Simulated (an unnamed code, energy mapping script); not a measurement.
**MnS2 monolayer: energy mapping under PBE+U with a computed U**

How strongly do the moments of MnS2 monolayer couple under PBE+U with a computed U? The plan is to run several orders and fit a Heisenberg model.

Calculated with the unnamed code; PBE with U on Mn d by linear response, ortho-atomic projectors; plane waves, U on orthogonalised atomic orbitals unless named otherwise, collinear spin, no spin–orbit coupling.

Report form: the programs' logs are mostly left out.

**1. Set-up**

The cell holds 3 atoms: 1 Mn and 2 S. Its edges and angles: a = 3.362 Å, b = 3.362 Å, c = 17.614 Å, α = 90.0°, β = 90.0°, γ = 120.0°. It derives from MnS2. one layer cut from the bulk crystal, unrelaxed, 15 A of vacuum. Vacuum lies along c.

Coordinates:

```cif
data_structure
_symmetry_space_group_name_H-M 'P 1'
_symmetry_Int_Tables_number 1
_cell_length_a 3.3622
_cell_length_b 3.3622
_cell_length_c 17.6141
_cell_angle_alpha 90.000
_cell_angle_beta 90.000
_cell_angle_gamma 120.000
_cell_volume 172.44
loop_
_atom_site_label
_atom_site_type_symbol
_atom_site_fract_x
_atom_site_fract_y
_atom_site_fract_z
_atom_site_occupancy
Mn1 Mn 0.00000 0.00000 0.50000 1
S2 S 0.33333 0.66667 0.57420 1
S3 S 0.66667 0.33333 0.42579 1
```

The cell comes from a database of computed structures, and need not be the one that the compound takes in experiment.

With a computed U no number in the result is fitted to experiment, though U carries the errors of its own one-shot run.

**2. U by linear response**

A small shift of the shell's potential moves charge, once with all else frozen (χ₀) and once with the crystal screening it (χ); U is the difference of their inverses, taken as matrices. The response is summed over a mesh of wavevectors, so that a shifted site feels less of its own images.

input.yaml

```yaml
crystal:
  lattice:
    - [3.362157862, 0.0, 0.0]
    - [-3.362157862, 5.82342824, 0.0]
    - [0.0, 0.0, 17.614128]
  atoms:
    - { symbol: Mn, position: [0.0, 0.0, 0.5], spin: 4.5 }
    - { symbol: Mn, position: [0.0, 0.5, 0.5], spin: -4.5 }
    - { symbol: S, position: [0.333333333, 0.333333334, 0.574205] }
    - { symbol: S, position: [0.333333333, 0.833333333, 0.574205] }
    - { symbol: S, position: [0.666666667, 0.166666666, 0.425795] }
    - { symbol: S, position: [0.666666667, 0.666666667, 0.425795] }
magnetization:
  spin_polarized: true
kpoints:
  mp_grid: { grid: [8, 4, 1] }
hamiltonian:
  xc: pbe
  hubbard:
    sites: [{ species: Mn, l: d, u_eff: linear-response }]
    projectors: ortho-atomic
    lr: { qmesh: [2, 1, 1], qmesh_shift: [0.5, 0.5, 0.0] }
scf:
  occupations: { method: fermi_dirac, width: 0.05 }
output:
  eigenvalues: true
```

Run with:

```bash
> dft run input.yaml --threads 4 --pin off --max-ram 8192MiB --backend cpu --events-out ev --progress --plain --runs-dir out
```

It took 66 s on 4 threads of Arm Neoverse V2, shared host; peak memory 1.9 GiB; 4.3 min of CPU time.

Bare and screened response, and U:

```
site  electrons  χ₀ (1/eV)  χ (1/eV)  U (eV)
 Mn1      5.600    -0.6659   -0.1511    5.11
 Mn2      5.600    -0.6659   -0.1511    5.11
```

For Mn1 the on-site elements alone give 1/χ₀ − 1/χ = 5.11 eV, the inverses of the full matrices 5.11 eV, and the program reports 5.11 eV. The state, moments and gap printed next belong to the closing SCF at this U.

The mean over each element's sites is typed into the runs below, where the first set of runs used U = 4 eV on Mn d, ortho-atomic projectors.

**3. A run to fix the orbital filling**

A corrected shell can settle in several orbital fillings. One parallel run, with an occupation width a fifth wider than the orders use, therefore is to supply the occupation matrices. All orders start from them.

input.yaml

```yaml
crystal:
  lattice:
    - [3.362157862, 0.0, 0.0]
    - [-1.681078931, 2.91171412, 0.0]
    - [0.0, 0.0, 17.614128]
  atoms:
    - { symbol: Mn, position: [0.0, 0.0, 0.5], spin: 4.5 }
    - { symbol: S, position: [0.333333333, 0.666666667, 0.574205] }
    - { symbol: S, position: [0.666666667, 0.333333333, 0.425795] }
magnetization:
  spin_polarized: true
kpoints:
  mp_grid: { grid: [9, 9, 1] }
hamiltonian:
  xc: pbe
  hubbard:
    sites: [{ species: Mn, l: d, u_eff: 5.11 }]
    projectors: ortho-atomic
scf:
  occupations: { method: fermi_dirac, width: 0.06 }
output:
  eigenvalues: true
```

The job ended after 20 s (4 threads; peak memory 0.69 GiB).

This step gave:

- final state: ferromagnetic
- electrons in the corrected shells: 5.429 e
- largest moment: 3.536 μB

**4. Parallel start in cell A (6 atoms)**

Each cell gets its own parallel run on the same mesh, so that most of the mesh error cancels in the differences.

input.yaml

```yaml
crystal:
  lattice:
    - [3.362157862, 0.0, 0.0]
    - [-3.362157862, 5.82342824, 0.0]
    - [0.0, 0.0, 17.614128]
  atoms:
    - { symbol: Mn, position: [0.0, 0.0, 0.5], spin: 4.5 }
    - { symbol: Mn, position: [0.0, 0.5, 0.5], spin: 4.5 }
    - { symbol: S, position: [0.333333333, 0.333333334, 0.574205] }
    - { symbol: S, position: [0.333333333, 0.833333333, 0.574205] }
    - { symbol: S, position: [0.666666667, 0.166666666, 0.425795] }
    - { symbol: S, position: [0.666666667, 0.666666667, 0.425795] }
magnetization:
  spin_polarized: true
kpoints:
  mp_grid: { grid: [10, 5, 1] }
hamiltonian:
  xc: pbe
  hubbard:
    sites:
      - { species: Mn, l: d, u_eff: 5.11 }
      - { site: 0, l: d, u_eff: 5.11, starting_ns: [{ spin: up, occupation_matrix: mn1_major }, { spin: down, occupation_matrix: mn1_minor }] }
      - { site: 1, l: d, u_eff: 5.11, starting_ns: [{ spin: up, occupation_matrix: mn1_major }, { spin: down, occupation_matrix: mn1_minor }] }
    projectors: ortho-atomic
    occupation_matrices:
      mn1_major:
        matrix:
          - [0.992, 0.0, 0.0, 0.0, 0.0]
          - [0.0, 0.874, 0.0, 0.0, -0.082]
          - [0.0, 0.0, 0.874, -0.082, 0.0]
          - [0.0, 0.0, -0.082, 0.937, 0.0]
          - [0.0, -0.082, 0.0, 0.0, 0.937]
      mn1_minor:
        matrix:
          - [0.054, 0.0, 0.0, 0.0, 0.0]
          - [0.0, 0.232, 0.0, 0.0, 0.124]
          - [0.0, 0.0, 0.232, 0.124, 0.0]
          - [0.0, 0.0, 0.124, 0.148, 0.0]
          - [0.0, 0.124, 0.0, 0.0, 0.148]
scf:
  occupations: { method: fermi_dirac, width: 0.05 }
output:
  eigenvalues: true
```

Wall time 9.2 s (4 threads); peak memory 0.97 GiB.

Spin moment in the sphere by atom:

```
atom  spin moment in the sphere (μB)
 Mn1                            3.53
 Mn2                            3.53
  S3                           -0.30
  S4                           -0.30
  S5                           -0.30
  S6                           -0.30
```

The run ends ferromagnetic.

**5. Run 2 (compensated +−; cell A, 6 atoms)**

This order reverses 4 of the 6 neighbours at 3.36 Å, 4 of the 6 neighbours at 5.82 Å and 0 of the 6 neighbours at 6.72 Å, counted for an average magnetic atom.

Changes to input.yaml since step 4:

```diff
@@ -7,3 +7,3 @@
     - { symbol: Mn, position: [0.0, 0.0, 0.5], spin: 4.5 }
-    - { symbol: Mn, position: [0.0, 0.5, 0.5], spin: 4.5 }
+    - { symbol: Mn, position: [0.0, 0.5, 0.5], spin: -4.5 }
     - { symbol: S, position: [0.333333333, 0.333333334, 0.574205] }
@@ -22,3 +22,3 @@
       - { site: 0, l: d, u_eff: 5.11, starting_ns: [{ spin: up, occupation_matrix: mn1_major }, { spin: down, occupation_matrix: mn1_minor }] }
-      - { site: 1, l: d, u_eff: 5.11, starting_ns: [{ spin: up, occupation_matrix: mn1_major }, { spin: down, occupation_matrix: mn1_minor }] }
+      - { site: 1, l: d, u_eff: 5.11, starting_ns: [{ spin: up, occupation_matrix: mn1_minor }, { spin: down, occupation_matrix: mn1_major }] }
     projectors: ortho-atomic
```

Run time: 10 s. Hardware: 4 threads; peak memory 0.99 GiB.

Spin moment in the sphere by atom:

```
atom  spin moment in the sphere (μB)
 Mn1                            3.44
 Mn2                           -3.44
  S3                            0.09
  S4                           -0.09
  S5                           -0.09
  S6                            0.09
```

The run ends antiferromagnetic, 99.01 meV a magnetic atom above the parallel order of its cell (energies taken at zero occupation width, not the printed F).

**6. Run 3 (parallel; cell B, 9 atoms)**

A new cell needs its own zero of energy.

input.yaml

```yaml
crystal:
  lattice:
    - [0.0, 5.82342824, 0.0]
    - [-5.043236793, 8.73514236, 0.0]
    - [0.0, 0.0, 17.614128]
  atoms:
    - { symbol: Mn, position: [0.0, 0.0, 0.5], spin: 4.5 }
    - { symbol: Mn, position: [0.0, 0.333333333, 0.5], spin: 4.5 }
    - { symbol: Mn, position: [0.0, 0.666666667, 0.5], spin: 4.5 }
    - { symbol: S, position: [0.333333333, 0.0, 0.574205] }
    - { symbol: S, position: [0.333333333, 0.333333334, 0.574205] }
    - { symbol: S, position: [0.333333333, 0.666666667, 0.574205] }
    - { symbol: S, position: [0.666666667, 0.666666666, 0.425795] }
    - { symbol: S, position: [0.666666667, 0.0, 0.425795] }
    - { symbol: S, position: [0.666666667, 0.333333333, 0.425795] }
magnetization:
  spin_polarized: true
kpoints:
  mp_grid: { grid: [9, 9, 1] }
hamiltonian:
  xc: pbe
  hubbard:
    sites:
      - { species: Mn, l: d, u_eff: 5.11 }
      - { site: 0, l: d, u_eff: 5.11, starting_ns: [{ spin: up, occupation_matrix: mn1_major }, { spin: down, occupation_matrix: mn1_minor }] }
      - { site: 1, l: d, u_eff: 5.11, starting_ns: [{ spin: up, occupation_matrix: mn1_major }, { spin: down, occupation_matrix: mn1_minor }] }
      - { site: 2, l: d, u_eff: 5.11, starting_ns: [{ spin: up, occupation_matrix: mn1_major }, { spin: down, occupation_matrix: mn1_minor }] }
    projectors: ortho-atomic
    occupation_matrices:
      mn1_major:
        matrix:
          - [0.992, 0.0, 0.0, 0.0, 0.0]
          - [0.0, 0.874, 0.0, 0.0, -0.082]
          - [0.0, 0.0, 0.874, -0.082, 0.0]
          - [0.0, 0.0, -0.082, 0.937, 0.0]
          - [0.0, -0.082, 0.0, 0.0, 0.937]
      mn1_minor:
        matrix:
          - [0.054, 0.0, 0.0, 0.0, 0.0]
          - [0.0, 0.232, 0.0, 0.0, 0.124]
          - [0.0, 0.0, 0.232, 0.124, 0.0]
          - [0.0, 0.0, 0.124, 0.148, 0.0]
          - [0.0, 0.124, 0.0, 0.0, 0.148]
scf:
  occupations: { method: fermi_dirac, width: 0.05 }
output:
  eigenvalues: true
```

Wall time 19 s (4 threads); peak memory 1.5 GiB; 72 s of CPU time.

The run ends ferromagnetic. For each magnetic atom its energy differs from the parallel run of the first cell by -2.15 meV, an error that one common reference would have brought in.

**7. Uncompensated ++− start in cell B (9 atoms)**

This order reverses 4 of the 6 neighbours at 3.36 Å, 0 of the 6 neighbours at 5.82 Å and 4 of the 6 neighbours at 6.72 Å, counted for an average magnetic atom.

Changes to input.yaml since step 6:

```diff
@@ -8,3 +8,3 @@
     - { symbol: Mn, position: [0.0, 0.333333333, 0.5], spin: 4.5 }
-    - { symbol: Mn, position: [0.0, 0.666666667, 0.5], spin: 4.5 }
+    - { symbol: Mn, position: [0.0, 0.666666667, 0.5], spin: -4.5 }
     - { symbol: S, position: [0.333333333, 0.0, 0.574205] }
@@ -26,3 +26,3 @@
       - { site: 1, l: d, u_eff: 5.11, starting_ns: [{ spin: up, occupation_matrix: mn1_major }, { spin: down, occupation_matrix: mn1_minor }] }
-      - { site: 2, l: d, u_eff: 5.11, starting_ns: [{ spin: up, occupation_matrix: mn1_major }, { spin: down, occupation_matrix: mn1_minor }] }
+      - { site: 2, l: d, u_eff: 5.11, starting_ns: [{ spin: up, occupation_matrix: mn1_minor }, { spin: down, occupation_matrix: mn1_major }] }
     projectors: ortho-atomic
```

It took 18 s on 4 threads; peak memory 1.6 GiB.

The run ends ferrimagnetic, 78.79 meV a magnetic atom above the parallel order of its cell (energies taken at zero occupation width, not the printed F).

**8. Run 5 (parallel; cell C, 9 atoms)**

This run holds the same structure in another cell (a 5.823 → 3.362 Å, γ 30.0 → 120.0°).

input.yaml

```yaml
crystal:
  lattice:
    - [3.362157862, 0.0, 0.0]
    - [-5.043236793, 8.73514236, 0.0]
    - [0.0, 0.0, 17.614128]
  atoms:
    - { symbol: Mn, position: [0.0, 0.0, 0.5], spin: 4.5 }
    - { symbol: Mn, position: [0.0, 0.333333333, 0.5], spin: 4.5 }
    - { symbol: Mn, position: [0.0, 0.666666667, 0.5], spin: 4.5 }
    - { symbol: S, position: [0.333333333, 0.222222222, 0.574205] }
    - { symbol: S, position: [0.333333333, 0.555555556, 0.574205] }
    - { symbol: S, position: [0.333333333, 0.888888889, 0.574205] }
    - { symbol: S, position: [0.666666667, 0.111111111, 0.425795] }
    - { symbol: S, position: [0.666666667, 0.444444444, 0.425795] }
    - { symbol: S, position: [0.666666667, 0.777777778, 0.425795] }
magnetization:
  spin_polarized: true
kpoints:
  mp_grid: { grid: [9, 3, 1] }
hamiltonian:
  xc: pbe
  hubbard:
    sites:
      - { species: Mn, l: d, u_eff: 5.11 }
      - { site: 0, l: d, u_eff: 5.11, starting_ns: [{ spin: up, occupation_matrix: mn1_major }, { spin: down, occupation_matrix: mn1_minor }] }
      - { site: 1, l: d, u_eff: 5.11, starting_ns: [{ spin: up, occupation_matrix: mn1_major }, { spin: down, occupation_matrix: mn1_minor }] }
      - { site: 2, l: d, u_eff: 5.11, starting_ns: [{ spin: up, occupation_matrix: mn1_major }, { spin: down, occupation_matrix: mn1_minor }] }
    projectors: ortho-atomic
    occupation_matrices:
      mn1_major:
        matrix:
          - [0.992, 0.0, 0.0, 0.0, 0.0]
          - [0.0, 0.874, 0.0, 0.0, -0.082]
          - [0.0, 0.0, 0.874, -0.082, 0.0]
          - [0.0, 0.0, -0.082, 0.937, 0.0]
          - [0.0, -0.082, 0.0, 0.0, 0.937]
      mn1_minor:
        matrix:
          - [0.054, 0.0, 0.0, 0.0, 0.0]
          - [0.0, 0.232, 0.0, 0.0, 0.124]
          - [0.0, 0.0, 0.232, 0.124, 0.0]
          - [0.0, 0.0, 0.124, 0.148, 0.0]
          - [0.0, 0.124, 0.0, 0.0, 0.148]
scf:
  occupations: { method: fermi_dirac, width: 0.05 }
output:
  eigenvalues: true
```

Elapsed: 13 s, on 4 threads; peak memory 1.4 GiB.

The run ends ferromagnetic. For each magnetic atom its energy differs from the parallel run of the first cell by -1.06 meV, an error that one common reference would have brought in.

**9. Order 6: uncompensated ++−, cell C of 9 atoms**

This order reverses 2.67 of the 6 neighbours at 3.36 Å, 4 of the 6 neighbours at 5.82 Å and 2.67 of the 6 neighbours at 6.72 Å, counted for an average magnetic atom.

Changes to input.yaml since step 8:

```diff
@@ -8,3 +8,3 @@
     - { symbol: Mn, position: [0.0, 0.333333333, 0.5], spin: 4.5 }
-    - { symbol: Mn, position: [0.0, 0.666666667, 0.5], spin: 4.5 }
+    - { symbol: Mn, position: [0.0, 0.666666667, 0.5], spin: -4.5 }
     - { symbol: S, position: [0.333333333, 0.222222222, 0.574205] }
@@ -26,3 +26,3 @@
       - { site: 1, l: d, u_eff: 5.11, starting_ns: [{ spin: up, occupation_matrix: mn1_major }, { spin: down, occupation_matrix: mn1_minor }] }
-      - { site: 2, l: d, u_eff: 5.11, starting_ns: [{ spin: up, occupation_matrix: mn1_major }, { spin: down, occupation_matrix: mn1_minor }] }
+      - { site: 2, l: d, u_eff: 5.11, starting_ns: [{ spin: up, occupation_matrix: mn1_minor }, { spin: down, occupation_matrix: mn1_major }] }
     projectors: ortho-atomic
```

The job ended after 16 s (4 threads; peak memory 1.4 GiB; 60 s of CPU time).

The run ends ferrimagnetic, 60.13 meV a magnetic atom above the parallel order of its cell (energies taken at zero occupation width, not the printed F).

**10. Order 7: parallel, cell D of 12 atoms**

input.yaml

```yaml
crystal:
  lattice:
    - [3.362157862, 0.0, 0.0]
    - [-6.724315724, 11.64685648, 0.0]
    - [0.0, 0.0, 17.614128]
  atoms:
    - { symbol: Mn, position: [0.0, 0.0, 0.5], spin: 4.5 }
    - { symbol: Mn, position: [0.0, 0.25, 0.5], spin: 4.5 }
    - { symbol: Mn, position: [0.0, 0.5, 0.5], spin: 4.5 }
    - { symbol: Mn, position: [0.0, 0.75, 0.5], spin: 4.5 }
    - { symbol: S, position: [0.333333333, 0.166666667, 0.574205] }
    - { symbol: S, position: [0.333333333, 0.416666667, 0.574205] }
    - { symbol: S, position: [0.333333333, 0.666666667, 0.574205] }
    - { symbol: S, position: [0.333333333, 0.916666667, 0.574205] }
    - { symbol: S, position: [0.666666667, 0.083333333, 0.425795] }
    - { symbol: S, position: [0.666666667, 0.333333333, 0.425795] }
    - { symbol: S, position: [0.666666667, 0.583333333, 0.425795] }
    - { symbol: S, position: [0.666666667, 0.833333333, 0.425795] }
magnetization:
  spin_polarized: true
kpoints:
  mp_grid: { grid: [10, 5, 1] }
hamiltonian:
  xc: pbe
  hubbard:
    sites:
      - { species: Mn, l: d, u_eff: 5.11 }
      - { site: 0, l: d, u_eff: 5.11, starting_ns: [{ spin: up, occupation_matrix: mn1_major }, { spin: down, occupation_matrix: mn1_minor }] }
      - { site: 1, l: d, u_eff: 5.11, starting_ns: [{ spin: up, occupation_matrix: mn1_major }, { spin: down, occupation_matrix: mn1_minor }] }
      - { site: 2, l: d, u_eff: 5.11, starting_ns: [{ spin: up, occupation_matrix: mn1_major }, { spin: down, occupation_matrix: mn1_minor }] }
      - { site: 3, l: d, u_eff: 5.11, starting_ns: [{ spin: up, occupation_matrix: mn1_major }, { spin: down, occupation_matrix: mn1_minor }] }
    projectors: ortho-atomic
    occupation_matrices:
      mn1_major:
        matrix:
          - [0.992, 0.0, 0.0, 0.0, 0.0]
          - [0.0, 0.874, 0.0, 0.0, -0.082]
          - [0.0, 0.0, 0.874, -0.082, 0.0]
          - [0.0, 0.0, -0.082, 0.937, 0.0]
          - [0.0, -0.082, 0.0, 0.0, 0.937]
      mn1_minor:
        matrix:
          - [0.054, 0.0, 0.0, 0.0, 0.0]
          - [0.0, 0.232, 0.0, 0.0, 0.124]
          - [0.0, 0.0, 0.232, 0.124, 0.0]
          - [0.0, 0.0, 0.124, 0.148, 0.0]
          - [0.0, 0.124, 0.0, 0.0, 0.148]
scf:
  occupations: { method: fermi_dirac, width: 0.05 }
output:
  eigenvalues: true
```

Wall time 39 s (4 threads); peak memory 2.6 GiB; 2.5 min of CPU time.

The run ends ferromagnetic. For each magnetic atom its energy differs from the parallel run of the first cell by -1.31 meV, an error that one common reference would have brought in.

**11. Compensated ++−− start in cell D (12 atoms)**

This order reverses 2 of the 6 neighbours at 3.36 Å, 4 of the 6 neighbours at 5.82 Å and 4 of the 6 neighbours at 6.72 Å, counted for an average magnetic atom.

Changes to input.yaml since step 10:

```diff
@@ -8,4 +8,4 @@
     - { symbol: Mn, position: [0.0, 0.25, 0.5], spin: 4.5 }
-    - { symbol: Mn, position: [0.0, 0.5, 0.5], spin: 4.5 }
-    - { symbol: Mn, position: [0.0, 0.75, 0.5], spin: 4.5 }
+    - { symbol: Mn, position: [0.0, 0.5, 0.5], spin: -4.5 }
+    - { symbol: Mn, position: [0.0, 0.75, 0.5], spin: -4.5 }
     - { symbol: S, position: [0.333333333, 0.166666667, 0.574205] }
@@ -29,4 +29,4 @@
       - { site: 1, l: d, u_eff: 5.11, starting_ns: [{ spin: up, occupation_matrix: mn1_major }, { spin: down, occupation_matrix: mn1_minor }] }
-      - { site: 2, l: d, u_eff: 5.11, starting_ns: [{ spin: up, occupation_matrix: mn1_major }, { spin: down, occupation_matrix: mn1_minor }] }
-      - { site: 3, l: d, u_eff: 5.11, starting_ns: [{ spin: up, occupation_matrix: mn1_major }, { spin: down, occupation_matrix: mn1_minor }] }
+      - { site: 2, l: d, u_eff: 5.11, starting_ns: [{ spin: up, occupation_matrix: mn1_minor }, { spin: down, occupation_matrix: mn1_major }] }
+      - { site: 3, l: d, u_eff: 5.11, starting_ns: [{ spin: up, occupation_matrix: mn1_minor }, { spin: down, occupation_matrix: mn1_major }] }
     projectors: ortho-atomic
```

Run time: 18 s. Hardware: 4 threads; peak memory 2.5 GiB.

The run ends antiferromagnetic, 40.31 meV a magnetic atom above the parallel order of its cell (energies taken at zero occupation width, not the printed F).

(Continued in part 2 of 2.)

[Logs and program files are shortened in this print: banners, set-up blocks, solver, clock and traceback lines can be left out without a mark of their own.]

[Logs are printed without paths, hosts, clocks, repeated set-up lines and the standing remarks that a program may print on its own settings, such as how far it seeks lower states.]

[Hosts, paths, dates, database ids (printed as entryN), source tags and the programs' standing remarks are cut or masked in the printed files.]

[Where a cell is said to come from a database of computed structures, the database is the Materials Project.]
